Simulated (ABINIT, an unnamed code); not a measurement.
Planning a run of ABINIT 10.8.3.22 (patched build) on Be2C (Fm-3m). The input:

```
acell 3*1.0 Angstrom
rprim 
  -0.000000000000 2.165000000000 2.165000000000
  2.165000000000 0.000000000000 2.165000000000
  2.165000000000 2.165000000000 -0.000000000000
ntypat 2
znucl 4 6
natom 3
typat 1 1 2
xred 
  0.250000000000 0.250000000000 0.250000000000
  0.750000000000 0.750000000000 0.750000000000
  0.000000000000 0.000000000000 0.000000000000
pp_dirpath "pseudos"
pseudos "Be.upf, C.upf"
ecut 38
ngkpt 8 8 8
nshiftk 1
shiftk 0 0 0
kptopt 1
chksymbreak 0
nband 11
occopt 1
tolvrs 1e-10
nstep 60
prtwf 0
optforces 0
optstress 0
indata_prefix "in"
outdata_prefix "out"
tmpdata_prefix "tmp"
```

The database entry behind the starting cell differs from later determinations by our own check (0.1 to 0.3 % short, probably kX units), so it need not match the best structure at ambient conditions.

```sh
abinit run.abi > log
```

Question: Estimate wall time and host memory on 1 MPI rank of Arm Neoverse V1, shared host.

It took 15 s; on shared hardware allow 7.7 s to 31 s. Peak host memory was 0.07 GiB.

[Paths, hosts, dates, memory and timing lines, banners, echoed tables and standing remarks are left out of the program output.]

[Logs are printed without paths, hosts, clocks, repeated set-up lines and the standing remarks that a program may print on its own settings, such as how far it seeks lower states.]

[Runs of the session that timed out or met a known fault of the program may be left out.]

[Hosts, paths, dates, database ids (printed as entryN), source tags and the programs' standing remarks are cut or masked in the printed files.]

[G0W0 gaps are taken among the corrected bands and points alone; a level outside them can change the order at an edge.]

[Where the unnamed code stands beside ABINIT at settings called matched, ABINIT's density can come from a denser mesh and the files from another edition; pairs whose starting gaps differed by over 0.03 eV were left out, so agreement reads better than it is.]
